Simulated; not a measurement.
# BP (F-43m): S_P, q = 0, part 2 of 2

Wanted: the geometry of S_P at charge 0 in BP (F-43m), and the states that it brings. We take a cell of 54 host atoms with 1 P taken out and 1 S put in.

Plane-wave PAW DFT, r2SCAN; relaxation and single points of a defect supercell.

So far: The starting structure; Geometry, r2SCAN.

### Step 3. Single point on the relaxed structure

Level of this step: plane-wave PAW DFT, r2SCAN; single point of a neutral defect supercell on the structure relaxed with r2SCAN; PAW set soft_1.

This run also reports how far each state near the gap is spread, and the spin density at the nuclei.

The input, q0_M1.point/input.yaml:

```yaml
crystal:
  checkpoint: "../q0_M1.relax.run"
  host: checkpoint
basis:
  ecutwfc: 500
  xc_grid: 2
hamiltonian:
  xc: r2scan
  pseudopotentials: { kind: paw, paw: { folder: soft_1 } }
kpoints:
  mp_grid: { grid: [2, 2, 2], shift: [0.5, 0.5, 0.5] }
magnetization:
  spin_polarized: true
  initial_magnetization: 1
  spin_locking: { lock_magnetization: hard }
scf:
  occupations: { method: fixed }
  max_iter: 100
output:
  forces: true
  eigenvalues: true
  charged_corrections:
    epsilon: 9.31
    static_epsilon: 9.42
    defect_position: [0.25, 0.583333, 0.583333]
  eigenstates: { localisation: true }
  populations: true
  efg: {}
checkpoint:
  read: "../q0_M1.relax.run"
  write: "../q0_M1.point.run"
  compress: false
  write_wavefunctions: false
  write_every: 100000
```

The run is started by

```bash
> dft run input.yaml --threads 4 --pin off --max-ram 7536MiB --backend cpu --events-out ev --progress --plain --runs-dir out
```

Numbers of over 12 decimals in the logs are rounded to 6 here.

What it wrote:

```text
[...]
Warning: the atoms were moved onto the symmetric positions of the space group found under crystal.symmetry.tolerance 1.0e-5 (fractional; [...]
[...]
Warning: checkpoint.read: the run can stay near the saved state's solution: 45 site(s) moved relative to the saved geometry (max |Δs| = 6.061e-6 fractional); [...]
crystal.checkpoint: the structure is that of <dir>, a `relax` run, at its step 6: its result, under r2scan at a charge of 0 e; 54 atoms read, 0 with a starting moment; crystal.structure_sha256 for this input is
[...]
Crystal: 54 atoms, lattice volume = 630.129 Å³
Basis set: ecut = 500 eV, 16049 PW (Γ), exchange–correlation on 144×144×144 points (8 copies of the dense FFT grid, shifted against one another)
Bands: 163, of which v1, the nominal top of the filled ones, is band 109 counted from 1 (108 counted from 0)
Symmetry: 2 space group operations
[...]
k-points: 3 of 8 (time reversal used)
[...]
Starting moments: Σ|m| = 1 μB on 54 of 54 sites; this step starts from the density that it was given
[...]
SCF iter   1: F=—  HF=-24895.237509 eV  |F-HF|=—  |Δ(HF+E_count)|=         —  Δρ=9.38e-7 (↑9.28e-7 ↓9.38e-7)  dr2=2.40e-8  dr2_τ=1.22e-8  dr2_m=4.79e-10  M=1.000 μB ∫|m|=1.019 μB  β_m=1.20  ethr=1.39e-7  ⟨swp⟩=4.8  Hψ=6863  notcnv=0  defer=312
eigensolver tolerance schedule: the retry pair's looser diagonalisation over-reported the residual by 12606.14 of it (diagonalisation noise at 1.31 of the residual, at the tolerance the schedule requests for it); [...]
[...]
SCF iter   2: F=—  HF=-24895.237292 eV  |F-HF|=—  |Δ(HF+E_count)|=   2.17e-4  Δρ=6.42e-7 (↑6.37e-7 ↓6.42e-7)  dr2=9.75e-9  dr2_τ=7.30e-11  dr2_m=8.63e-11  M=1.000 μB ∫|m|=1.019 μB  β_m=1.20  ethr=1.10e-11  ⟨swp⟩=16.0  Hψ=9478  notcnv=0  κ⁻¹=1.0e0(r=1)
SCF iter   3: F=-24895.237292 eV  HF=-24895.237292 eV  |F-HF|=1.18e-9  |Δ(HF+E_count)|=   1.43e-9  Δρ=4.83e-7 (↑4.81e-7 ↓4.83e-7)  dr2=5.75e-9  dr2_τ=2.25e-11  dr2_m=1.64e-12  M=1.000 μB ∫|m|=1.019 μB  ethr=4.49e-12  ⟨swp⟩=1.0  Hψ=1700  notcnv=0
SCF 1 converged in 3 iterations: F = -24895.237292 eV  dr2 = 5.75e-9
[...]
this state was not tested for a lower state beside it, because the mixer in use, unlike msr1, does not test its closes by its own steps (another_mixer; see scf.mixing.algorithm and scf.lower_state_search)
SCF converged after 3 iterations
Magnetization: 1.0000 μB (109.0000 up, 108.0000 down)
Absolute magnetization: 1.0205 μB (∫|ρ↑−ρ↓|, with the PAW one-centre terms)
[...]
Per-site moments (μB) at R_I (Å): [(0.004084, 0.809141), (0.00372847, 0.809212), (0.00575181, 0.808375), [... 51 left out ...]
Free energy (F): -24895.237292 eV
[...]
Internal energy: -24895.237292 eV  (E = F + TS)
E sigma→0 (E₀):  -24895.237292 eV
Fermi energy:    10.844786 (↑ 10.844786, ↓ 8.955016) eV
[...]
--- Forces (eV/Å), atoms counted from 1 ---
  atom   1  B      0.00130362    -0.00075791    -0.00079460
  atom   2  P      0.00053472     0.00331984     0.00118688
  [... 3 atoms left out ...]
  atom   6  P     -0.00138931    -0.00370357     0.00159125
  [... 3 atoms left out ...]
  atom  10  S     -0.00283525    -0.00588536    -0.00283525
  [... 1 atom left out ...]
  atom  12  P     -0.00228544    -0.00228967    -0.00060707
  [... 3 atoms left out ...]
  atom  16  P      0.00051008    -0.00171151     0.00051008
  atom  17  B      0.00215504     0.00270279    -0.00174856
  [... 10 atoms left out ...]
  atom  28  P     -0.00060707    -0.00228967    -0.00228544
  atom  29  B      0.00461845     0.00312407     0.00461845
  [... 3 atoms left out ...]
  atom  33  B     -0.00174856     0.00270279     0.00215504
  [... 1 atom left out ...]
  atom  35  B     -0.00458360     0.00176887    -0.00458360
  [... 12 atoms left out ...]
  atom  48  P     -0.00378964    -0.00085455     0.00205026
  [... 6 atoms left out ...]
  max |Σ_I F_I| component: 2.22e-4 eV/Å
--- PAW observables at the nuclei: V_zz in 10²¹ V/m², potentials from the cell's mean, atoms counted from 1 ---
  [... 10 lines on atoms farther from the defect left out ...]
  atom   6  P  V_zz =    +0.837360   η = 0.3012   by run symmetry: allowed
            electrostatic potential = -1495.093849 V   contact ρ = 16084.039280 e/Å³   contact ρ_s (e/Å³): all electrons +0.096565, valence +0.097841
  [... 6 lines on atoms farther from the defect left out ...]
  atom  10  S  V_zz =    +0.086556   η = 0.0079   by run symmetry: allowed
[...]
atom  12  P  V_zz =    +0.944589   η = 0.5432   by run symmetry: allowed
[...]
atom  16  P  V_zz =    +0.942303   η = 0.5465   by run symmetry: allowed
[...]
atom  17  B  V_zz =    +1.443430   η = 0.0772   by run symmetry: allowed
[...]
atom  28  P  V_zz =    +0.944589   η = 0.5432   by run symmetry: allowed
[...]
atom  29  B  V_zz =    +1.445444   η = 0.0763   by run symmetry: allowed
[...]
atom  33  B  V_zz =    +1.443430   η = 0.0772   by run symmetry: allowed
[...]
atom  35  B  V_zz =    +1.487814   η = 0.0011   by run symmetry: allowed
[...]
atom  48  P  V_zz =    +0.837445   η = 0.3006   by run symmetry: allowed
[...]
--- Band table (eV; the first three rows and the last of 6) ---
[...]
[... further k-points left out ...]
--- Löwdin populations: 54 sites ---
  site symbol       q [e]    m [muB]
     0      B      3.6397     0.0119
     1      P      4.2988     0.0115
  [... 3 atoms left out ...]
     5      P      4.3017     0.0137
  [... 3 atoms left out ...]
     9      S      5.2916     0.0363
  [... 1 atom left out ...]
    11      P      4.3048     0.0124
  [... 3 atoms left out ...]
    15      P      4.3047     0.0124
    16      B      3.5608     0.0433
  [... 10 atoms left out ...]
    27      P      4.3048     0.0124
    28      B      3.5608     0.0435
  [... 3 atoms left out ...]
    32      B      3.5608     0.0433
  [... 1 atom left out ...]
    34      B      3.5555     0.0242
  [... 12 atoms left out ...]
    47      P      4.3018     0.0137
  [... 6 atoms left out ...]
  spilling = 0.008826 (of n_electrons = 217.000000)
```

Elapsed: 78 s, on 4 threads of Arm Neoverse V1, shared host; peak memory 2.9 GiB.

In the SCF lines HF is the Harris–Foulkes energy and dr2 the Hartree energy of the density residual, in eV; the loop may stop once dr2 is under the threshold and the program's other checks hold. Hψ counts applications of the Hamiltonian.

From eigenstates.tsv, first k-point; energies on the run's zero. The participation number counts the atoms that a state is spread over, of 54; bands count from 0.

| spin | band | energy (eV) | occupation | participation | largest share on | share |
| --- | --- | --- | --- | --- | --- | --- |
| down | 102 | 7.677 | 1.00 | 46.6 | B5 | 0.03 |
| down | 103 | 8.007 | 1.00 | 51.9 | B15 | 0.03 |
| down | 104 | 8.007 | 1.00 | 51.9 | B11 | 0.03 |
| down | 105 | 8.209 | 1.00 | 51.3 | B9 | 0.03 |
| down | 106 | 8.955 | 1.00 | 52.0 | B9 | 0.03 |
| down | 107 | 8.955 | 1.00 | 52.0 | B9 | 0.03 |
| down | 108 | 10.886 | 0.00 | 42.9 | S10 | 0.05 |
| down | 109 | 11.028 | 0.00 | 51.0 | S10 | 0.04 |
| down | 110 | 11.028 | 0.00 | 51.0 | S10 | 0.04 |
| down | 111 | 11.202 | 0.00 | 41.6 | S10 | 0.07 |
| down | 112 | 11.389 | 0.00 | 49.5 | B29 | 0.04 |
| up | 103 | 7.994 | 1.00 | 51.9 | B15 | 0.03 |
| up | 104 | 7.994 | 1.00 | 51.9 | B11 | 0.03 |
| up | 105 | 8.185 | 1.00 | 51.2 | B9 | 0.03 |
| up | 106 | 8.942 | 1.00 | 52.0 | B9 | 0.03 |
| up | 107 | 8.942 | 1.00 | 52.0 | B9 | 0.03 |
| up | 108 | 10.788 | 1.00 | 39.0 | S10 | 0.06 |
| up | 109 | 10.978 | 0.00 | 50.0 | S10 | 0.05 |
| up | 110 | 10.978 | 0.00 | 50.0 | S10 | 0.05 |
| up | 111 | 11.137 | 0.00 | 42.2 | S10 | 0.07 |
| up | 112 | 11.340 | 0.00 | 48.7 | B29 | 0.04 |
| up | 113 | 11.340 | 0.00 | 48.7 | B17 | 0.03 |

Under r2SCAN at the first k-point of a 2×2×2 shifted mesh, the highest filled state is spin up, spread over 39 of 54 atoms, and the lowest empty one, 0.10 eV above it, is spin down, spread over 43 of 54 atoms.

Löwdin populations of the atoms near the centre, and their excess over far atoms of the same element, which can also hold differences between inequivalent host sites (the log counts sites from 0):

| atom | distance from the centre (Å) | electrons | excess |
| --- | --- | --- | --- |
| S10 | 0.00 | 5.292 | - |
| B35 | 1.99 | 3.556 | -0.082 |
| B17 | 2.00 | 3.561 | -0.077 |
| B29 | 2.00 | 3.561 | -0.077 |
| B33 | 2.00 | 3.561 | -0.077 |
| P12 | 3.21 | 4.305 | 0.006 |
| P16 | 3.21 | 4.305 | 0.005 |
| P28 | 3.21 | 4.305 | 0.006 |

The atoms' spheres hold 0.30 of the 1 μB, none over 0.02 μB.

Isotropic hyperfine couplings from the contact spin densities (Fermi contact term with core polarisation, no dipolar part), the largest:

| atom | isotope | distance from the centre (Å) | contact spin density (e/Å³) | A (MHz) |
| --- | --- | --- | --- | --- |
| S10 | 33S | 0.00 | 1.68 | 85.6 |
| P36 | 31P | 5.55 | 0.214 | 57.4 |
| B9 | 11B | 5.89 | 0.169 | 35.9 |
| B29 | 11B | 2.00 | 0.166 | 35.2 |
| B17 | 11B | 2.00 | 0.166 | 35.2 |
| B33 | 11B | 2.00 | 0.166 | 35.2 |
| P38 | 31P | 5.55 | 0.130 | 34.9 |
| P20 | 31P | 4.54 | 0.129 | 34.6 |
| P42 | 31P | 4.54 | 0.129 | 34.6 |
| P50 | 31P | 4.54 | 0.129 | 34.6 |

From the caveats of place-levels on the r2SCAN run of this state at a 2×2×2 shifted mesh, each cut to its opening words:

- charge 0 (1 μB): its alignment with the host at atomic sites is doubtful: the mean over the far sites moves by -0.1224 eV from their farther parts to their nearer, more than [...]
- charge 0 (1 μB): flagged: stability check not made

### Step 4. What came out

```yaml
charge: 0
total_moment: 1.00 μB, locked in the input
energy_gained_in_the_first_finished_relaxation_of_this_state_as_set_up: 1.64 eV, from the randomly displaced start
largest_displacement_from_the_ideal_sites: 0.04 Å
neighbours_of_s10: B 1.99, B 2.00, B 2.00, B 2.00, P 3.21, P 3.21, P 3.21, P 3.21, P 3.21, P 3.21, P 3.21, P 3.21, P 3.21, P 3.21 Å
move_of_s10_off_its_site: 0.00 Å
highest_filled_state_at_the_first_k_point: spin up, spread over 39 of 54 atoms
lowest_empty_state_at_the_first_k_point: 0.10 eV above it, spin down, spread over 43 of 54 atoms
```

At charge 0 the cell relaxes by 1.64 eV from its start (a figure that depends in part on that start) in its first finished relaxation; after the last one (r2SCAN) atoms stand up to 0.04 Å from the ideal sites; at the first k-point the highest filled state is spread over 39 of 54 atoms and the lowest empty one lies 0.10 eV above it. place-levels (r2SCAN) holds charge 0 at 1 μB, and puts (+1/0) at 1.39 eV and (0/−1) at 1.44 eV (with band filling) above the valence top, with a gap of 1.41 eV. The energy fell by 1.645 eV from the randomly displaced start; against the sites as typed, B29 ends farthest off, by 0.04 Å. Under r2SCAN the spin or a carrier reads as spread out; as far as it is, those hyperfine couplings shrink as the cell grows and aren't those of a centre alone. Keep in mind: r2SCAN makes the gap too small and tends to spread out bound carriers.

[Logs are printed without paths, hosts, clocks, repeated set-up lines and the standing remarks that a program may print on its own settings, such as how far it seeks lower states.]

[Hosts, paths, dates, database ids (printed as entryN), source tags and the programs' standing remarks are cut or masked in the printed files.]

[A defect's name tells the site on which it was built; relaxed atoms can leave that site.]

[For some hosts the program warned that the k-mesh of the response run may be too coarse for force constants and the static dielectric constant; such warnings are not shown here.]
